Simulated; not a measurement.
# Effective band structure of Rb2NaYF6, part 2 of 2

Aim: the bands of Rb2NaYF6 unfolded onto the small cell's zone, to see what the superstructure does to them.

DFT, LDA, plane-wave PAW, default files, scalar-relativistic.

So far: Starting point; Effective bands.

## (2) Effective bands (continued)

Shapes are the site's partial DOS without matrix elements, which overweights lines from ligand s bands. Intensity against emission energy less the core level's binding energy, zero at the valence-band maximum; read off at these points; values in % of the unpolarised maximum:

```
emission energy less the core level's binding energy (eV)  Y L-beta2     F K
                                                    -24.0       1.52  0.0106
                                                    -23.0       3.40  0.0188
                                                    -22.0       3.95  0.0177
                                                    -21.0       4.69  0.0213
                                                    -20.0       11.4   0.296
                                                    -19.0       31.7  0.0643
                                                    -18.8       32.8  0.0658
                                                    -18.0       18.8   0.181
                                                    -17.0       6.41   0.239
                                                    -16.0       3.00  0.0631
                                                    -15.0       1.86  0.0302
                                                    -14.0       1.40  0.0311
                                                    -13.0       1.21  0.0352
                                                    -12.0       1.18  0.0412
                                                    -11.0       1.26  0.0496
                                                    -10.0       1.50  0.0613
                                                     -9.0       2.05  0.0789
                                                     -8.0       3.59   0.112
                                                     -7.0       8.20   0.682
                                                     -6.0       6.76   0.252
                                                     -5.0       5.98   0.297
                                                     -4.0       9.33   0.518
                                                     -3.0       21.1    1.23
                                                     -2.0       66.3    14.2
                                                     -1.3       99.8    53.5
                                                     -1.0       91.3    63.7
                                                     -0.5       58.8    99.1
                                                      0.0       33.0    53.2
                                                      1.0       12.2    2.24
```

Sums over each group's atoms; left-over states aren't shared out by site. Site centres, by row:

```
group  element  shell  occupied states  centre of occupied part (eV)  centre up to the window's top (eV)
   Y1        Y     5s            0.326                        -12.25                                4.03
   Y1        Y     4p             5.83                        -17.78                              -17.78
   Y1        Y     4d            1.518                        -5.836                               5.582
  Rb2       Rb     4s             3.88                        -22.57                              -22.57
  Rb2       Rb     5s           0.4001                        -10.38                               6.315
  Rb2       Rb     4p             11.7                        -6.713                              -6.713
  Na4       Na     3s           0.2624                        -10.67                               4.176
  Na4       Na     2p            5.981                        -18.21                              -18.21
   F5        F     2s            11.32                        -18.58                               -17.6
   F5        F     2p            34.13                       -0.8572                             -0.5771
```

Shapes are the site's partial DOS without matrix elements, which overweights lines from ligand s bands. Emission peaks, by row:

```csv
line,energy (eV),height (%)
Y L-beta2,-18.81,32.93
Y L-beta2,-6.714,8.912
Y L-beta2,-1.314,100
F K,-0.4639,100
```

ELF in the ac plane of the conventional cell at fractional y = 0.000, with atoms of Y and Na and F within 0.2 Å of it. It is the smooth field of the valence electrons, not physical close to the nuclei.

Ten even steps from '_' (0.00) to '@' (0.83), each cell a mean:
```
%%@@##--##%%%%@@##..::**++**++__++@@%%%%@@====@@%%
@@%%==..**@@@@%%++....==++++::__--##@@@@%%--::##@@
==::..__::++**++::______..______..==****==..__::--
**++--____......____::++**++==..____....____..==++
@@@@##--__________::##@@@@@@%%==..________..++%%@@
**@@%%==__________==%%@@##%%@@**::________::**@@%%
%%@@##--__________==%%@@##%%@@**..________..**@@@@
@@%%++..__________::++%%%%%%##--____________--##%%
::::..____::--::..__..::----::____::----..____..::
::..____==##%%##==..::++##**==..::**%%##++::____::
**++....##@@@@@@##::**@@@@@@%%--==@@@@@@%%==__==**
--**--::%%@@##%%%%--##@@**%%@@==++@@##%%@@++..++++
++**::::%%@@%%@@##::##@@%%@@@@==++@@%%@@@@==..++**
++--__..**%%@@@@**..==%%@@@@##::--%%@@@@##--__::++
..______::++**++::__..--==--..__..==****--______..
**++::____......____--++**++==..____....____..==++
@@@@**::__________--##@@@@@@%%++..________..==%%@@
##@@%%==__________==%%@@**%%@@**::________::**@@%%
##@@%%--__________--%%@@%%@@@@**..________::**@@%%
%%%%++..__________..++%%@@@@##--____________==##%%
--::..__..::--::____..::::::..____..----::____::--
##++::..==##%%##==____..::::____::**##%%**::..==**
@@@@**::##@@@@@@##....******--__==%%@@@@%%==--%%@@
**@@##--%%%%##@@%%::--**--++++..++@@%%##@@++==@@%%
```
Columns run along a (8.9 Å), rows up along c (8.9 Å), edges of the conventional cell, whose origin can differ from the input's. Atoms in or near the plane, at fractional coordinates: Y at (0.00, 0.00), Y at (0.50, 0.50), Na at (0.50, 0.00), Na at (0.00, 0.50), F at (0.50, 0.26), F at (0.00, 0.76), F at (0.00, 0.24), F at (0.50, 0.74), F at (0.76, 0.00), F at (0.26, 0.50), F at (0.24, 0.00), F at (0.74, 0.50).

Electrostatic potential energy in the ac plane of the conventional cell at fractional y = 0.000, with atoms of Y and Na and F within 0.2 Å of it. With pseudopotentials it is smooth inside the atoms' cores, unlike the true potential.

Ten even steps from '0' (-51 eV) to '9' (10 eV), each cell a mean:
```
0048732499830169962258620
2368976899975689997689852
6789999999999999999999987
8999999999999999999999998
3699999999974599999999984
1399999999941269999999962
2599999999941279999999973
7999999999975699999999998
9999999999988889999999999
8899999999764578999999998
3689964588520137974589974
0289831268400016831269950
0389842378400026842269961
6799986798632258986799986
9999999999876789999999999
9999999999998899999999999
4799999999953489999999995
1499999999831269999999962
1499999999952379999999962
5799999999997899999999996
8899999999999999999999988
4689999999988899999999875
0258854699862479984479730
0048621389820059952148610
```
Columns run along a (8.9 Å; values clipped at the 3rd and 97th percentile), rows up along c (8.9 Å), edges of the conventional cell, whose origin can differ from the input's. Atoms in or near the plane, at fractional coordinates: Y at (0.00, 0.00), Y at (0.50, 0.50), Na at (0.50, 0.00), Na at (0.00, 0.50), F at (0.50, 0.26), F at (0.00, 0.76), F at (0.00, 0.24), F at (0.50, 0.74), F at (0.76, 0.00), F at (0.26, 0.50), F at (0.24, 0.00), F at (0.74, 0.50).

Valence density in the ac plane of the conventional cell at fractional y = 0.000, with atoms of Y and Na and F within 0.2 Å of it. It is the smooth field of the valence electrons, not physical close to the nuclei.

Values in e/Å³, 13 rows by 16 columns, each cell a mean:
```
 3  1  1  4  4  1  0  4  6  1  0  3  5  1  1  3
 1  0  0  0  0  0  0  0  0  0  0  0  0  0  0  1
 5  1  0  0  0  0  0  3  4  1  0  0  0  0  0  4
 6  1  0  0  0  0  0  5  7  1  0  0  0  0  0  4
 0  0  0  0  0  0  0  1  1  0  0  0  0  0  0  0
 3  0  0  1  3  1  0  2  2  1  0  2  2  0  0  2
13  1  0  5  9  2  1  3  4  2  1  7  8  1  0  8
 1  0  0  1  1  0  0  1  2  0  0  1  1  0  0  1
 1  0  0  0  0  0  0  1  2  0  0  0  0  0  0  1
 8  1  0  0  0  0  0  6  9  1  0  0  0  0  0  5
 3  1  0  0  0  0  0  1  2  0  0  0  0  0  0  2
 1  0  0  0  0  0  0  0  0  0  0  0  0  0  0  1
 3  1  1  6  6  1  0  7 10  1  0  4  7  1  1  3
```
Columns run along a (8.9 Å), rows up along c (8.9 Å), edges of the conventional cell, whose origin can differ from the input's. Atoms in or near the plane, at fractional coordinates: Y at (0.00, 0.00), Y at (0.50, 0.50), Na at (0.50, 0.00), Na at (0.00, 0.50), F at (0.50, 0.26), F at (0.00, 0.76), F at (0.00, 0.24), F at (0.50, 0.74), F at (0.76, 0.00), F at (0.26, 0.50), F at (0.24, 0.00), F at (0.74, 0.50).

Recipe: projected DOS times atomic cross section and asymmetry factor (unpolarised light, 45° from the beam), occupied states only, Fermi edge at 300 K, a Lorentzian width of 0.1 eV growing by 0 eV per eV of binding energy, and a resolution of 0.35 eV. Curves are cut 10 eV under the photon energy, above any shell that the free atom's threshold puts out of reach, or at the lower edge of the window: 24.1 eV at 40.8 eV, 24.1 eV at 250 eV, 24.1 eV at 1486.7 eV and 24.1 eV at 5950 eV. A star in tables and legends marks shells that hold the states left over by the projection (0.4 % of the filled ones), a stand-in for orbitals that the files don't project on. Matrix elements of the solid and inelastic losses aren't modelled, nor non-dipole terms, which matter above 3 keV.

How the area divides among the shells (%):

```csv
shell,40.8 eV,250 eV,1486.7 eV,5950 eV
Y 4p,5.9,6.0,20.5,24.1
Rb 4s,0.2,3.2,10.6,22.9
Rb 4p,6.4,8.8,28.3,30.9
Na 2p,7.3,17.8,5.1,1.2
F 2s,3.4,22.8,25.7,18.5
F 2p,75.9,40.0,8.5,1.7
```

Cross sections used, in Mb an electron:

| shell | 40.8 eV | 250 eV | 1486.7 eV | 5950 eV |
| --- | --- | --- | --- | --- |
| Y 4p | 0.84 | 0.034 | 0.0021 | 6.8e-5 |
| Rb 4s | 0.043 | 0.031 | 0.0017 | 1.1e-4 |
| Rb 4p | 0.44 | 0.025 | 0.0014 | 4.3e-5 |
| Na 2p | 0.74 | 0.10 | 4.4e-4 | 2.9e-6 |
| F 2s | 0.25 | 0.074 | 0.0014 | 3.0e-5 |
| F 2p | 1.6 | 0.039 | 1.3e-4 | 6.9e-7 |

States with weight above 0.08 nearest the zero at Γ of the zone, within the window kept, -2.0 to 9.8 eV (levels that the program groups as degenerate share a row):

| E (eV) | weight, total |
| --- | --- |
| -1.39 | 0.14 |
| -1.18 | 0.08 |
| -0.80 | 2.88 |
| -0.42 | 2.95 |
| -0.16 | 2.89 |
| 6.29 | 0.99 |
| 8.26 | 1.81 |
| 8.92 | 1.97 |

States with weight above 0.08 nearest the zero at X of the zone, within the window kept, -2.0 to 9.8 eV (levels that the program groups as degenerate share a row):

| E (eV) | weight, total |
| --- | --- |
| -1.98 | 0.39 |
| -1.27 | 0.60 |
| -0.99 | 0.75 |
| -0.89 | 0.91 |
| -0.82 | 1.90 |
| -0.57 | 0.98 |
| -0.50 | 0.19 |
| -0.43 | 0.14 |
| -0.42 | 1.25 |
| -0.24 | 1.80 |

States with weight above 0.08 nearest the zero at M of the zone, within the window kept, -2.0 to 9.8 eV (levels that the program groups as degenerate share a row):

```
E (eV)  weight, total
 -1.40           0.93
 -1.27           0.40
 -0.99           1.25
 -0.89           0.09
 -0.82           0.10
 -0.50           1.81
 -0.43           0.86
 -0.42           0.75
 -0.24           0.20
 -0.01           0.98
```

States with weight above 0.08 nearest the zero at R of the zone, within the window kept, -2.0 to 9.8 eV (levels that the program groups as degenerate share a row):

```
E (eV)  weight, total
 -1.85           0.95
 -1.39           1.86
 -1.18           2.92
 -0.80           0.12
 -0.16           0.11
  0.00           2.96
  8.26           1.19
  9.59           2.95
```

At this lattice the functional leaves a pressure of -4.3 GPa, which narrows the bands against the functional's own equilibrium.

## (3) Summary of results

```json
{"least gap of the main run, on its meshes and path": "6.29 eV", "valence top among the solved points": "0.00 eV, weight 0.98 at (0.50, 0.50, 0.50) of the small cell's zone", "conduction bottom among the solved points": "6.29 eV, weight 0.99 at (0.00, 0.00, 0.00) of the small cell's zone", "weight of the stored levels near the edges (6 eV each way at most) held by levels of under half a state": "14 %, in 8.7 levels a point", "strongest listed peak within 13 eV of the zero, at 1486.7 eV": "6.7 eV binding, mostly Rb 4p", "Y 4d centre of the filled part": "-5.84 eV (1.5 states an atom)"}
```

In words: In Rb2NaYF6, 66 % of the unfolded weight of the stored levels near the edges (6 eV each way at most) lies in levels of weight 0.8 or more, which follow one band of the small cell, and 14 % in levels under 0.5; close or degenerate levels can share a band's weight without a visible splitting, and the cell has a gap of 6.29 eV. At 1486.7 eV the valence spectrum has its highest listed peak within 13 eV at 6.7 eV (Rb 4p). The shell named is the one with most of the intensity, cross sections included, not always the one with most states there. Semilocal Kohn–Sham gaps are too small. The small cell is a construct: the lattice that results if the sites told apart by the superstructure are taken as alike. No such crystal need exist. Point labels of the unfolded spectra are those of the small cell's ideal zone; band tables of other cells use their own zones, and a strained cell shifts the points a little. In an ordered cell, fractional weights come from the new period, which folds the small cell's bands onto each other and mixes them.

Run time: 31 s on 4 threads of Arm Neoverse N1, shared host (SCF, states at listed k-points, bands and DOS, LDA, Rb2NaYF6, 10 atoms, k-mesh 6×6×6, cutoff 420 eV, dense mesh 8×8×8).

[Logs are printed without paths, hosts, clocks, repeated set-up lines and the standing remarks that a program may print on its own settings, such as how far it seeks lower states.]

[Hosts, paths, dates, database ids (printed as entryN), source tags and the programs' standing remarks are cut or masked in the printed files.]

[Maps of the electrostatic potential energy from the program leave out the sawtooth potential of an applied field or a dipole correction, so their vacuum need not be flat; work functions include it.]
